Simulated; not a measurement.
**Charge state +2 of V_O (site 2) in LiLaO2 (P2_1/c)**

Wanted: the geometry of V_O (site 2) at charge +2 in LiLaO2 (P2_1/c), and the states that it brings. We take a cell of 64 host atoms with 1 O taken out.

Calculated with an electronic-structure code; plane-wave PAW DFT, PBEsol; relaxation and single points of a defect supercell at fixed charge in a uniform background.

### Step 1. Starting point

The cell holds 63 atoms: 16 Li, 16 La and 31 O. Its edges and angles: a = 10.981 Å, b = 9.563 Å, c = 10.981 Å, α = 111.2°, β = 111.8°, γ = 111.1°. It derives from LiLaO2 (space group P2_1/c). Nearest the centre at fractional (0.388, 0.303, 0.175): Li14 at 2.13 Å, Li1 at 2.13 Å, La18 at 2.46 Å, La29 at 2.48 Å, La28 at 2.53 Å, La21 at 2.54 Å, O33 at 2.92 Å, O36 at 2.92 Å. The cell carries charge +2.

Screening for the image-charge correction: ε∞ = (4.50, 4.58, 4.51), ε0 = principal values (19.87, 20.07, 24.42), from a response run on this crystal (DFPT, PBEsol) at that run's own cell.

The cell's shortest repeat is 9.6 Å.

### Step 2. Geometry, PBEsol

Each atom starts 0.05 Å or so off its site in a random direction. Forces are taken at one point at (¼, ¼, ¼). The cell holds 2 electrons fewer than the neutral one, with a uniform background that keeps it neutral on the whole.

qp2.relax/input.yaml

```yaml
crystal:
  lattice:
    - [-7.10172383, 6.15869257, 5.67639954]
    - [4.55785073, -6.15869257, 5.72242795]
    - [7.10172383, 6.15869257, -5.67639954]
  atoms:
    - { symbol: Li, position: [0.33570452, 0.3238903, 0.34722589] }
    - { symbol: Li, position: [0.33570452, 0.8238903, 0.84722589] }
    - { symbol: Li, position: [0.83570452, 0.3238903, 0.84722589] }
    - { symbol: Li, position: [0.83570452, 0.8238903, 0.34722589] }
    - { symbol: Li, position: [0.02333559, 0.4261097, 0.26181421] }
    - { symbol: Li, position: [0.02333559, 0.9261097, 0.76181421] }
    - { symbol: Li, position: [0.52333559, 0.4261097, 0.76181421] }
    - { symbol: Li, position: [0.52333559, 0.9261097, 0.26181421] }
    - { symbol: Li, position: [0.16429548, 0.1761097, 0.65277411] }
    - { symbol: Li, position: [0.16429548, 0.6761097, 0.15277411] }
    - { symbol: Li, position: [0.66429548, 0.1761097, 0.15277411] }
    - { symbol: Li, position: [0.66429548, 0.6761097, 0.65277411] }
    - { symbol: Li, position: [0.47666441, 0.0738903, 0.73818579] }
    - { symbol: Li, position: [0.47666441, 0.5738903, 0.23818579] }
    - { symbol: Li, position: [0.97666441, 0.0738903, 0.23818579] }
    - { symbol: Li, position: [0.97666441, 0.5738903, 0.73818579] }
    - { symbol: La, position: [0.31346854, 0.49787746, 0.61403179] }
    - { symbol: La, position: [0.31346854, 0.99787746, 0.11403179] }
    - { symbol: La, position: [0.81346854, 0.49787746, 0.11403179] }
    - { symbol: La, position: [0.81346854, 0.99787746, 0.61403179] }
    - { symbol: La, position: [0.11615433, 0.25212254, 0.06559107] }
    - { symbol: La, position: [0.11615433, 0.75212254, 0.56559107] }
    - { symbol: La, position: [0.61615433, 0.25212254, 0.56559107] }
    - { symbol: La, position: [0.61615433, 0.75212254, 0.06559107] }
    - { symbol: La, position: [0.18653146, 0.00212254, 0.38596821] }
    - { symbol: La, position: [0.18653146, 0.50212254, 0.88596821] }
    - { symbol: La, position: [0.68653146, 0.00212254, 0.88596821] }
    - { symbol: La, position: [0.68653146, 0.50212254, 0.38596821] }
    - { symbol: La, position: [0.38384567, 0.24787746, 0.93440893] }
    - { symbol: La, position: [0.38384567, 0.74787746, 0.43440893] }
    - { symbol: La, position: [0.88384567, 0.24787746, 0.43440893] }
    - { symbol: La, position: [0.88384567, 0.74787746, 0.93440893] }
    - { symbol: O, position: [0.12729314, 0.05250471, 0.16469353] }
    - { symbol: O, position: [0.12729314, 0.55250471, 0.66469353] }
    - { symbol: O, position: [0.62729314, 0.05250471, 0.66469353] }
    - { symbol: O, position: [0.62729314, 0.55250471, 0.16469353] }
    - { symbol: O, position: [0.11218881, 0.19749529, 0.82478842] }
    - { symbol: O, position: [0.11218881, 0.69749529, 0.32478842] }
    - { symbol: O, position: [0.61218881, 0.19749529, 0.32478842] }
    - { symbol: O, position: [0.61218881, 0.69749529, 0.82478842] }
    - { symbol: O, position: [0.37270686, 0.44749529, 0.83530647] }
    - { symbol: O, position: [0.37270686, 0.94749529, 0.33530647] }
    - { symbol: O, position: [0.87270686, 0.44749529, 0.33530647] }
    - { symbol: O, position: [0.87270686, 0.94749529, 0.83530647] }
    - { symbol: O, position: [0.38781119, 0.80250471, 0.67521158] }
    - { symbol: O, position: [0.88781119, 0.30250471, 0.67521158] }
    - { symbol: O, position: [0.88781119, 0.80250471, 0.17521158] }
    - { symbol: O, position: [0.08328271, 0.18499896, 0.47130777] }
    - { symbol: O, position: [0.08328271, 0.68499896, 0.97130777] }
    - { symbol: O, position: [0.58328271, 0.18499896, 0.97130777] }
    - { symbol: O, position: [0.58328271, 0.68499896, 0.47130777] }
    - { symbol: O, position: [0.28630881, 0.06500104, 0.64828375] }
    - { symbol: O, position: [0.28630881, 0.56500104, 0.14828375] }
    - { symbol: O, position: [0.78630881, 0.06500104, 0.14828375] }
    - { symbol: O, position: [0.78630881, 0.56500104, 0.64828375] }
    - { symbol: O, position: [0.41671729, 0.31500104, 0.52869223] }
    - { symbol: O, position: [0.41671729, 0.81500104, 0.02869223] }
    - { symbol: O, position: [0.91671729, 0.31500104, 0.02869223] }
    - { symbol: O, position: [0.91671729, 0.81500104, 0.52869223] }
    - { symbol: O, position: [0.21369119, 0.43499896, 0.35171625] }
    - { symbol: O, position: [0.21369119, 0.93499896, 0.85171625] }
    - { symbol: O, position: [0.71369119, 0.43499896, 0.85171625] }
    - { symbol: O, position: [0.71369119, 0.93499896, 0.35171625] }
  host:
    repeats: [1, 1, 1]
    atoms:
      - { symbol: Li, position: [0.33570452, 0.3238903, 0.34722589] }
      - { symbol: Li, position: [0.33570452, 0.8238903, 0.84722589] }
      # ... 62 more atoms of the perfect host
total_charge: 2
basis:
  ecutwfc: 420
  xc_grid: 2
hamiltonian:
  xc: pbesol
kpoints:
  mp_grid: { grid: [1, 1, 1], shift: [0.25, 0.25, 0.25] }
scf:
  occupations: { method: fixed }
  max_iter: 80
output:
  forces: true
  charged_corrections:
    epsilon: [4.5, 4.58, 4.51]
    static_epsilon: [[20.94, 0.0, 1.74], [0.0, 19.87, 0.0], [1.74, 0.0, 23.55]]
    defect_position: [0.387811, 0.302505, 0.175212]
relax:
  f_tol: 0.02
  max_steps: 80
  random_displacement: { amplitude: 0.05, seed: 8612 }
checkpoint:
  write: "../qp2.relax.run"
  compress: false
  write_wavefunctions: true
  write_every: 100000
```

The run is started by

```bash
> dft run input.yaml --threads 4 --pin off --max-ram 7536MiB --backend cpu --events-out ev --progress --plain --runs-dir out
```

Numbers of over 12 decimals in the logs are rounded to 6 here.

Output:

```text
[... repeated set-up lines and file paths are left out, and long positions are rounded to six places ...]
Engine: dft, x86_64-unknown-linux-gnu
Pseudopotentials: kind: paw
Pseudopotential: Li, paw, valence charge 3, recommended cutoff 420 eV (normal), Li.paw
Pseudopotential: La, paw, valence charge 11, recommended cutoff 420 eV (normal), La.paw
Pseudopotential: O, paw, valence charge 6, recommended cutoff 420 eV (normal), O.paw
Functional definition: PBEsol
  exchange = pbesol_x
  correlation = pbesol_c
Crystal: 63 atoms, lattice volume = 819.245 Å³
Basis set: ecut = 420 eV, 16015 PW (Γ), exchange–correlation on 150×128×150 points (8 copies of the dense FFT grid, shifted against one another)
Bands: 267, of which v1, the nominal top of the filled ones, is band 204 counted from 1 (203 counted from 0)
Symmetry: 1 space group operations
k-points: 1
Non-local potential: Li, projectors of the file, l = 0: 3, l = 1: 2, l = 2: 1
Non-local potential: La, projectors of the file, l = 0: 3, l = 1: 2, l = 2: 2, l = 3: 3
Non-local potential: O, projectors of the file, l = 0: 2, l = 1: 2, l = 2: 1
PAW form: soft (Blöchl's): semilocal exchange-correlation on the pseudo side does not see the compensation charge
PAW frozen core: La, regenerated for the run's functional, and the local potential with it (the file was generated under x = pbe(κ = 0.804, μ = 0.219515), c = pbe(β = 0.066725))
PAW frozen core: O, regenerated for the run's functional, and the local potential with it (the file was generated under x = pbe(κ = 0.804, μ = 0.219515), c = pbe(β = 0.066725))
PAW one-centre angular grid: Li, 110 points (default); XC on 64 Gauss nodes
PAW one-centre angular grid: La, 590 points (default); XC on 64 Gauss nodes
PAW one-centre angular grid: O, 110 points (default); XC on 64 Gauss nodes
Initial density: superposition of atomic densities (neutral atoms scaled as one to the charged cell's electrons: chi_scale 0, normalization atom), corrected by the library's trained network
Initial wavefunctions: pseudopotential atomic-orbital guess
Functional: x = pbesol(κ = 0.804, μ = 0.123457), c = pbesol(β = 0.046)
SCF iter   1: F=—  HF=-119333.160040 eV  |F-HF|=—  |Δ(HF+E_count)|=         —  Δρ=8.96e-3  dr2=3.96e0  ethr=1.77e-3  ⟨swp⟩=4.0  Hψ=918  notcnv=0  defer=59
preconditioner: auto → Resta (q_TF=auto, 2.429 Å⁻¹)  ε∞=5.0  [insulator: Δε(μ)=2.442 eV  Ē_g=12.098 eV  n_scr=194 (ndim 8)  ℏωp=24.1 eV  f_vac=0.000  ε∞_Penn≈5.0]
SCF iter   2: F=—  HF=-119332.371748 eV  |F-HF|=—  |Δ(HF+E_count)|=   7.88e-1  Δρ=5.55e-3  dr2=1.33e0  ethr=9.71e-4  ⟨swp⟩=3.0  Hψ=283  notcnv=0  defer=60
SCF iter   3: F=—  HF=-119332.067694 eV  |F-HF|=—  |Δ(HF+E_count)|=   3.04e-1  Δρ=5.09e-3  dr2=2.06e-1  ethr=3.27e-4  ⟨swp⟩=4.0  Hψ=359  notcnv=0  defer=60
SCF iter   4: F=—  HF=-119332.029929 eV  |F-HF|=—  |Δ(HF+E_count)|=   3.78e-2  Δρ=1.92e-3  dr2=3.36e-2  ethr=5.04e-5  ⟨swp⟩=3.0  Hψ=437  notcnv=0  defer=61
SCF iter   5: F=—  HF=-119332.025628 eV  |F-HF|=—  |Δ(HF+E_count)|=   4.30e-3  Δρ=5.49e-4  dr2=4.84e-3  ethr=8.23e-6  ⟨swp⟩=3.0  Hψ=304  notcnv=0  defer=61
SCF iter   6: F=—  HF=-119332.025667 eV  |F-HF|=—  |Δ(HF+E_count)|=   3.87e-5  Δρ=3.27e-4  dr2=1.01e-3  ethr=1.19e-6  ⟨swp⟩=2.0  Hψ=351  notcnv=0  defer=61
SCF iter   7: F=—  HF=-119332.025564 eV  |F-HF|=—  |Δ(HF+E_count)|=   1.03e-4  Δρ=9.16e-5  dr2=5.72e-5  ethr=2.48e-7  ⟨swp⟩=2.0  Hψ=362  notcnv=0  defer=61
SCF iter   8: F=-119332.025573 eV  HF=-119332.025575 eV  |F-HF|=1.33e-6  |Δ(HF+E_count)|=   1.09e-5  Δρ=2.23e-5  dr2=5.64e-6  ethr=2.45e-9  ⟨swp⟩=5.0  Hψ=884  notcnv=0
SCF 1 converged in 8 iterations: F = -119332.025573 eV  dr2 = 5.64e-6
  greatest PAW one-centre occupation: 1.000 electrons in one spin orbital (limit 2), on the Li atom at site 4 (counted from 0), in its partial waves of l = 0
relax step   1: F+E_penalty+E_count = -119332.02557343 eV  Δ(F+E_penalty+E_count) = +0.000e0 eV  max|allowed force component| = 2.274e0 eV/Å  Δτ_max = 0.0000 Å  (8 SCF iters, dr2 threshold 1.00e-5 eV, accepted)
[... the SCF cycles and remarks between the steps are left out from here to the last step ...]
relax step   2: F+E_penalty+E_count = -119333.93617449 eV  Δ(F+E_penalty+E_count) = -1.911e0 eV  max|allowed force component| = 8.035e-1 eV/Å  Δτ_max = 0.1950 Å  (8 SCF iters, dr2 threshold 1.00e-4 eV, accepted)
relax step   3: F+E_penalty+E_count = -119334.31796499 eV  Δ(F+E_penalty+E_count) = -3.818e-1 eV  max|allowed force component| = 4.407e-1 eV/Å  Δτ_max = 0.2000 Å  (6 SCF iters, dr2 threshold 4.04e-5 eV, accepted)
relax step   4: F+E_penalty+E_count = -119334.52878042 eV  Δ(F+E_penalty+E_count) = -2.108e-1 eV  max|allowed force component| = 2.872e-1 eV/Å  Δτ_max = 0.1268 Å  (7 SCF iters, dr2 threshold 2.42e-5 eV, accepted)
relax step   5: F+E_penalty+E_count = -119334.60784914 eV  Δ(F+E_penalty+E_count) = -7.907e-2 eV  max|allowed force component| = 1.980e-1 eV/Å  Δτ_max = 0.2000 Å  (7 SCF iters, dr2 threshold 2.48e-5 eV, accepted)
relax step   6: F+E_penalty+E_count = -119334.63621585 eV  Δ(F+E_penalty+E_count) = -2.837e-2 eV  max|allowed force component| = 9.341e-2 eV/Å  Δτ_max = 0.1240 Å  (7 SCF iters, dr2 threshold 1.66e-5 eV, accepted)
relax step   7: F+E_penalty+E_count = -119334.64425256 eV  Δ(F+E_penalty+E_count) = -8.037e-3 eV  max|allowed force component| = 4.144e-2 eV/Å  Δτ_max = 0.0376 Å  (6 SCF iters, dr2 threshold 1.94e-6 eV, accepted)
relax step   8: F+E_penalty+E_count = -119334.64687836 eV  Δ(F+E_penalty+E_count) = -2.626e-3 eV  max|allowed force component| = 2.614e-2 eV/Å  Δτ_max = 0.0151 Å  (7 SCF iters, accepted)
relax step   9: F+E_penalty+E_count = -119334.64822624 eV  Δ(F+E_penalty+E_count) = -1.348e-3 eV  max|allowed force component| = 1.652e-2 eV/Å  Δτ_max = 0.0202 Å  (7 SCF iters, accepted)
SCF iter   1: F=—  HF=-119334.649933 eV  |F-HF|=—  |Δ(HF+E_count)|=         —  Δρ=7.07e-4  dr2=3.94e-3  ethr=1.09e-5  ⟨swp⟩=5.0  Hψ=541  notcnv=0  defer=61
SCF iter   2: F=—  HF=-119334.649516 eV  |F-HF|=—  |Δ(HF+E_count)|=   4.17e-4  Δρ=3.93e-4  dr2=1.38e-3  ethr=9.66e-7  ⟨swp⟩=1.0  Hψ=275  notcnv=0  defer=61
SCF iter   3: F=—  HF=-119334.649353 eV  |F-HF|=—  |Δ(HF+E_count)|=   1.63e-4  Δρ=2.63e-4  dr2=5.27e-4  ethr=3.38e-7  ⟨swp⟩=2.0  Hψ=416  notcnv=0  defer=54
SCF iter   4: F=—  HF=-119334.649236 eV  |F-HF|=—  |Δ(HF+E_count)|=   1.17e-4  Δρ=4.76e-5  dr2=1.68e-5  ethr=1.29e-7  ⟨swp⟩=2.0  Hψ=369  notcnv=0  defer=54
SCF iter   5: F=—  HF=-119334.649274 eV  |F-HF|=—  |Δ(HF+E_count)|=   3.79e-5  Δρ=1.54e-5  dr2=1.85e-6  ethr=4.12e-9  ⟨swp⟩=2.0  Hψ=416  notcnv=0  defer=54
SCF iter   6: F=—  HF=-119334.649274 eV  |F-HF|=—  |Δ(HF+E_count)|=   4.66e-7  Δρ=1.22e-5  dr2=1.04e-6  ethr=4.53e-10  ⟨swp⟩=2.0  Hψ=416  notcnv=0  defer=54
SCF iter   7: F=-119334.649274 eV  HF=-119334.649274 eV  |F-HF|=1.24e-8  |Δ(HF+E_count)|=   1.48e-7  Δρ=2.00e-6  dr2=2.66e-8  ethr=2.45e-11  ⟨swp⟩=3.0  Hψ=1019  notcnv=0
SCF 10 converged in 7 iterations: F = -119334.649274 eV  dr2 = 2.66e-8
relax step  10: F+E_penalty+E_count = -119334.64927419 eV  Δ(F+E_penalty+E_count) = -1.048e-3 eV  max|allowed force component| = 1.816e-2 eV/Å  Δτ_max = 0.0327 Å  (7 SCF iters, accepted)
NSCF: frozen V_eff on 1 k-points
the band table was solved once a step of the walk had ended and its energy, with any forces and stress, was formed, with the checks that follow a solve (1385 applications of the Hamiltonian). They found nothing against the state; [...]
SCF converged after 7 iterations
Free energy (F): -119334.649274 eV
Harris-Foulkes:  -119334.649274 eV  (|F-HF|=1.24e-8)
Internal energy: -119334.649274 eV  (E = F + TS)
E sigma→0 (E₀):  -119334.649274 eV
Fermi energy:    8.462370 eV
--- Per-component energies (eV) ---
  E_band       = -1317.357595
  E_kinetic    = 8868.205360
  E_local      = -16270.187236  (includes V_loc(G=0)·N_el)
  E_nonlocal   = 2531.192299
  E_hartree    = 5701.379144
  E_xc         = -4668.440102
  E_vxc        = -5509.637533  (∫ρ·V_xc dr)
  E_paw        = -90299.819993  (= ΣΔE_a)
  E_vpaw       = -2339.765212  (= ΣTr[D̂ρ^β])
  E_aug_tail   = 0.074977  (compensation charges beyond the density's cutoff)
  E_ewald      = -25200.859800
  E_core_change = 3.806076  (= ΣΔE_core)
  E_smearing   = -0.000000  (= −TS)
  E_closure    = 0.000000  (closes the sum)
  E_deformation_potential = 41.003001  (in the stress; not in F)
  Σ components = -119334.649274   (vs F -119334.649274, Δ=0.00e0)
--- Forces (eV/Å), atoms counted from 1 ---
  atom   1  Li     0.00252671    -0.00359840     0.00236305
  atom   2  Li    -0.00063351     0.00276360    -0.00327770
  [... 11 atoms left out ...]
  atom  14  Li    -0.00605779     0.01110432    -0.00579152
  [... 3 atoms left out ...]
  atom  18  La    -0.00492573     0.00093118     0.00409723
  [... 2 atoms left out ...]
  atom  21  La     0.00107520     0.00004656    -0.01816369
  [... 6 atoms left out ...]
  atom  28  La     0.00104194    -0.00259775    -0.00137281
  atom  29  La     0.00427574     0.00042421     0.00221913
  [... 3 atoms left out ...]
  atom  33  O      0.00215476    -0.00318692     0.00124857
  [... 2 atoms left out ...]
  atom  36  O      0.00201869    -0.00319326    -0.00016986
  [... 14 atoms left out ...]
  atom  51  O     -0.00574924     0.00486429    -0.00404600
  [... 9 atoms left out ...]
  atom  61  O     -0.00547278    -0.00340530    -0.00838823
  [... 2 atoms left out ...]
  max |Σ_I F_I| component: 1.99e-5 eV/Å
--- Charged-cell corrections in eV (Makov–Payne, q = +2.000 e, ε = [[20.940, 0.000, 1.740], [0.000, 19.870, 0.000], [1.740, 0.000, 23.550]]) ---
  F (periodic)     = -119334.649274  (uncorrected; the corrections below are reported, never added to it)
  E_corr1          = +0.413392  (monopole, q²α_M/2ε̄L, of the cell on which ε is isotropic)
  F Makov-Payne    = -119334.235882  (F + E_corr1; no measured alignment; for a localised charge, not one spread in a band: unchecked)
  no potential alignment in this run, which stands beside a crystal: run the host's input off dft write-host-input, and read the two finished runs by dft place-levels (neither reads a slab, a wire or a sheet, whose cell leaves a vacuum)
--- Band table (eV) ---
  k-point 0: bands = ["-34.1227", "-34.1076", "-34.0776", "-34.0531", [... 259 left out ...] "13.9475", "13.9558", "13.9683", "13.9755"]
--- Relaxed structure (10 steps of the walk, 10 accepted, 0 SCFs on fresh bases) ---
  F+E_penalty+E_count = -119334.64927419 eV   max|allowed force component| = 1.816e-2 eV/Å
  atoms:
    - { symbol: Li, position: [0.312084, 0.310149, 0.354444] }
    - { symbol: Li, position: [0.353139, 0.843725, 0.857412] }
    [... 11 atoms left out ...]
    - { symbol: Li, position: [0.525560, 0.648648, 0.260381] }
    [... 3 atoms left out ...]
    - { symbol: La, position: [0.309438, 0.977725, 0.108497] }
    [... 2 atoms left out ...]
    - { symbol: La, position: [0.108804, 0.258244, 0.064208] }
    [... 6 atoms left out ...]
    - { symbol: La, position: [0.710778, 0.527420, 0.402426] }
    - { symbol: La, position: [0.385883, 0.247962, 0.918057] }
    [... 3 atoms left out ...]
    - { symbol: O, position: [0.146940, 0.068359, 0.164918] }
    [... 2 atoms left out ...]
    - { symbol: O, position: [0.614880, 0.536209, 0.163676] }
    [... 14 atoms left out ...]
    - { symbol: O, position: [0.581723, 0.673302, 0.463235] }
    [... 9 atoms left out ...]
    - { symbol: O, position: [0.227305, 0.953456, 0.864441] }
    [... 2 atoms left out ...]
```

Wall time 2 min (4 threads of Intel Xeon Platinum 8259CL at 2.50GHz (Skylake/Cascade Lake), shared host); peak memory 1.6 GiB; 6.6 min of CPU time.

The steps of the relaxation:

```tsv
step	energy less that of the first step (eV)	largest force component (eV/Å)
1	0.0000	2.2743
2	-1.9106	0.8035
3	-2.2924	0.4407
4	-2.5032	0.2872
5	-2.5823	0.1980
6	-2.6106	0.0934
7	-2.6187	0.0414
8	-2.6213	0.0261
9	-2.6227	0.0165
10	-2.6237	0.0182
```

The atoms that moved most (Å, from the sites as typed, ahead of the random displacement, the mean shift of all atoms taken out):

```tsv
atom	dx	dy	dz	length
Li14	0.148	-0.027	0.575	0.594
Li9	-0.116	-0.039	-0.420	0.437
Li4	0.110	0.000	0.355	0.372
Li1	0.153	-0.020	-0.258	0.301
Li12	-0.071	-0.058	-0.258	0.274
La28	0.057	0.091	0.184	0.213
O39	0.085	-0.190	0.041	0.213
O33	-0.069	0.021	0.196	0.209
```

The largest force component ends at 0.0182 eV/Å, within the tolerance of 0.02 eV/Å. The energy fell by 2.62 eV, counted from the randomly displaced start.

The atoms nearest to the centre after the run:

```tsv
atom	distance (Å)
Li1	2.393
La18	2.623
La21	2.641
La29	2.670
Li14	2.687
O33	2.711
La28	2.736
O36	2.767
```

(Part 1 of 2 ends here.)

[Logs are printed without paths, hosts, clocks, repeated set-up lines and the standing remarks that a program may print on its own settings, such as how far it seeks lower states.]

[Hosts, paths, dates, database ids (printed as entryN), source tags and the programs' standing remarks are cut or masked in the printed files.]

[A defect's name tells the site on which it was built; relaxed atoms can leave that site.]

[For some hosts the program warned that the k-mesh of the response run may be too coarse for force constants and the static dielectric constant; such warnings are not shown here.]
